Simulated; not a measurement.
# Formation energy and levels of the vacancy V_O in ZnO (P6_3mc), part 2 of 2

Wanted: the transition levels of a vacancy in ZnO (P6_3mc), from a cell of 72 host atoms with 1 O taken out.

Place-levels on r2SCAN runs: charge-transition levels and formation energies with image-charge correction and potential alignment at the atomic sites; PAW set soft_1.

So far: Starting point; Charge states; Levels against the band edges, r2SCAN.

## 3. Levels against the band edges, r2SCAN (continued)

Levels between the charges placed, in eV above the valence top:

```
        gap (eV)  (+2/+1)  (+1/0)  (0/−1)
r2SCAN      1.30     0.39    0.00    1.34
```

Corrections by state:

```
charge  moment (μB)  image terms and alignment (eV)  band filling (eV)                                  ε used  over the lowest of its charge, as the program ranks them, band filling apart (eV)
    +2          0.0                           0.551                  -  principal values (10.07, 10.07, 10.93)                                                                              0.000
    +1          1.0                           0.098                  -  principal values (10.07, 10.07, 10.93)                                                                              0.000
     0          0.0                           0.000                  -                                       -                                                                              0.000
    −1          1.0                           0.204             -1.206  principal values (10.07, 10.07, 10.93)                                                                              0.000
```

The charged structures listed were also run neutral, and place-levels reads from each pair, by the potential or the spins, how wide the charge is by which they differ; that can be the carrier of either run.

```
charge  rms radius (Å)  spread where it is widest against the cell (Å)  wide from (Å)  reading
    +2             3.2                                            1.78           1.43     wide
    +1             1.9                                            1.12           1.43   narrow
    −1             6.0                                            3.43           1.43     wide
```

The neutral runs of these pairs need not share the spin of the lowest neutral state, and very wide values only mean spread over the cell.

From the program's caveats on the states, each cut to its opening words:

- charge +2: it parts from the run at its places by a charge that spreads by about 1.8 Å along one vector (1.4 Å or more is wide), by its potential at epsilon [5.3, 5.3, [...]
- charge +2: its alignment with the host at atomic sites is doubtful: the mean over the far sites moves by -0.0731 eV from their farther parts to their nearer, more than [...]
- charge +1 (1 μB): its alignment with the host at atomic sites is doubtful: the mean over the far sites moves by -0.0508 eV from their farther parts to their nearer, more than [...]
- charge +1 (1 μB): its displacements don't fall off away from the defect: farther atoms stand 0.017 Å off the host's places
- charge +1 (1 μB), −1 (1 μB): flagged: stability check not made
- charge 0: its displacements don't fall off away from the defect: farther atoms stand 0.021 Å off the host's places
- charge −1 (1 μB): it parts from the run at its places by a charge that spreads by about 3.4 Å along one vector (1.4 Å or more is wide), by its potential at epsilon [5.3, 5.3, [...]
- charge −1 (1 μB): a band-filling correction moves a carrier to the host's band edge, which changes its energy by -1.206 eV
- charge −1 (1 μB): its alignment with the host at atomic sites is doubtful: the mean over the far sites moves by -0.0634 eV from their farther parts to their nearer, more than [...]
- charge −1 (1 μB): its displacements don't fall off away from the defect: farther atoms stand 0.022 Å off the host's places
- charge −1 (1 μB): its moments are held at its close (magnetization.spin_locking), by a field of 0.170 eV a Bohr magneton, and its energy and levels are of the state that this [...]

The host's formation energy from the elements is -1.622 eV per atom at this strain; it sets how far the chemical potentials can move.

Limit set by the element alone; other compounds of these elements are not counted. Chemical potentials from the elements' reference states: O 0.00 eV, Zn -3.24 eV. Formation energies (O-rich), with the Fermi level at the valence top and at the conduction bottom (gap 1.30 eV):

```
charge  at valence top (eV)  at conduction bottom (eV)  correction included (eV)
    +2                 3.26                       5.86                      0.55
    +1                 3.65                       4.95                      0.10
     0                 3.65                       3.65                      0.00
    −1                 4.98                       3.68                     -1.00
```

(Fermi level (eV), lowest formation energy (eV)): (0.00, 3.26), (0.12, 3.49), (0.24, 3.65), (0.35, 3.65), (0.47, 3.65), (0.59, 3.65), (0.71, 3.65), (0.83, 3.65), (0.95, 3.65), (1.06, 3.65), (1.18, 3.65), (1.30, 3.65)

Limit set by the element alone; other compounds of these elements are not counted. Chemical potentials from the elements' reference states: Zn 0.00 eV, O -3.24 eV. Formation energy by charge state (Zn-rich; gap 1.30 eV):

```
charge  at valence top (eV)  at conduction bottom (eV)  correction included (eV)
    +2                 0.01                       2.61                      0.55
    +1                 0.41                       1.71                      0.10
     0                 0.40                       0.40                      0.00
    −1                 1.74                       0.44                     -1.00
```

```json
{"Fermi level (eV)": "0.00", "lowest formation energy (eV)": "0.01"}
{"Fermi level (eV)": "0.12", "lowest formation energy (eV)": "0.25"}
{"Fermi level (eV)": "0.24", "lowest formation energy (eV)": "0.40"}
{"Fermi level (eV)": "0.35", "lowest formation energy (eV)": "0.40"}
{"Fermi level (eV)": "0.47", "lowest formation energy (eV)": "0.40"}
{"Fermi level (eV)": "0.59", "lowest formation energy (eV)": "0.40"}
{"Fermi level (eV)": "0.71", "lowest formation energy (eV)": "0.40"}
{"Fermi level (eV)": "0.83", "lowest formation energy (eV)": "0.40"}
{"Fermi level (eV)": "0.95", "lowest formation energy (eV)": "0.40"}
{"Fermi level (eV)": "1.06", "lowest formation energy (eV)": "0.40"}
{"Fermi level (eV)": "1.18", "lowest formation energy (eV)": "0.40"}
{"Fermi level (eV)": "1.30", "lowest formation energy (eV)": "0.40"}
```

## 4. The same at the relaxations' own k-points

The relaxations' own energies give the levels at their sampling, for comparison.

levels.relax_mesh.yaml reads:

```yaml
host:
  run: host.relax.run
states: [qm1_M1.relax.run, q0.relax.run, qp1_M1.relax.run, qp2.relax.run]
chemical_potentials:
  O:
    energy: -565.989614
    dataset: <sha256 of the dataset>
```

Launch:

```sh
$ dft place-levels levels.relax_mesh.yaml -- --threads 4 --pin off --max-ram 15073MiB
```

What it wrote:

```text
[...]
formation energy of charge +2: +3.268 eV with the Fermi level at the valence edge
formation energy of charge +1: +3.736 eV with the Fermi level at the valence edge
formation energy of charge 0: +3.792 eV with the Fermi level at the valence edge
formation energy of charge -1: +5.132 eV with the Fermi level at the valence edge
  edges by r2scan, gap 1.305 eV; the host is sampled to repeats of 14.03 Å
[... the lines on each state left out ...]
```

Elapsed: 0.15 s, on 4 threads of Arm Neoverse V2, shared host.

Levels between neighbouring charges, in eV above the valence top:

```
                        gap (eV)  (+2/+1)  (+1/0)  (0/−1)
one point at (¼, ¼, ¼)      1.31     0.47    0.06    1.34
  a 2×2×2 shifted mesh      1.30     0.39    0.00    1.34
```

Going from one point at (¼, ¼, ¼) to a 2×2×2 shifted mesh moves the levels that carry no band-filling term by up to 0.07 eV and formation energies against the elements by up to 0.15 eV; band-filling terms, which differ between samplings, are in these energies.

## 5. Summary of results

| Quantity | Value |
| --- | --- |
| gap of the host | 1.30 eV (r2SCAN) |
| level (plus 2/plus 1) | 0.39 eV above the valence top, not a change between lowest states |
| level (plus 1/0) | 0.00 eV below the valence top, not a change between lowest states |
| level (0/minus 1) | 1.34 eV above the valence top, past the conduction bottom (2.54 eV above the valence top without the band-filling term) |
| level (plus 2/0) | 0.20 eV above the valence top |
| lowest of the charges placed, just above the valence top (0.02 eV) | +2 |
| lowest of the charges placed, just below the conduction bottom (0.02 eV) | 0 |
| lowest formation energy at mid-gap of the charges run, O-rich | 3.65 eV |
| lowest formation energy at mid-gap of the charges run, Zn-rich | 0.40 eV |

What this shows: Of the charges placed (−1, 0, +1 and +2), the lowest changes at 0.20 eV (+2/0) above the valence top, in a gap of 1.30 eV. (+2/0) lies nearer to a band edge than the share of the finite-size correction in it (0.28 eV), and that correction holds for a localised charge alone. (+2/0) passes over charge +1, which lies 0.20 eV above the two there; a lower structure or spin state of it, if missed, would change that. Charges above +2 were not placed, so these runs say nothing of levels that involve them. States placed: +2 at 0 μB; +1 at 1 μB; 0 at 0 μB; −1 at 1 μB. Other spin states or structures, where not listed, weren't placed. The program finds carriers beyond a band edge of the host and adds a band-filling term at charge −1 (-1.21 eV); steps to such a charge show no bound level, and a defect level inside a band would be read the same way. Going from one point at (¼, ¼, ¼) to a 2×2×2 shifted mesh moves the levels that carry no band-filling term by up to 0.07 eV and formation energies against the elements by up to 0.15 eV; band-filling terms, which differ between samplings, are in these energies. The program doubts the alignment of potentials for at least one state, a sign that the cell is small. Limits: r2SCAN makes the gap too small and tends to spread out bound carriers; where a gas molecule sets a chemical potential or the host's formation energy, its binding is uncorrected; force components of up to 0.11 eV/Å remain in a run at the final settings.

[Logs are printed without paths, hosts, clocks, repeated set-up lines and the standing remarks that a program may print on its own settings, such as how far it seeks lower states.]

[Hosts, paths, dates, database ids (printed as entryN), source tags and the programs' standing remarks are cut or masked in the printed files.]

[Where a table of states has a column of steps, it counts the stored structures, which are thinned; the runs took as many ionic steps or more.]

[A defect's name tells the site on which it was built; relaxed atoms can leave that site.]

[For some hosts the program warned that the k-mesh of the response run may be too coarse for force constants and the static dielectric constant; such warnings are not shown here.]
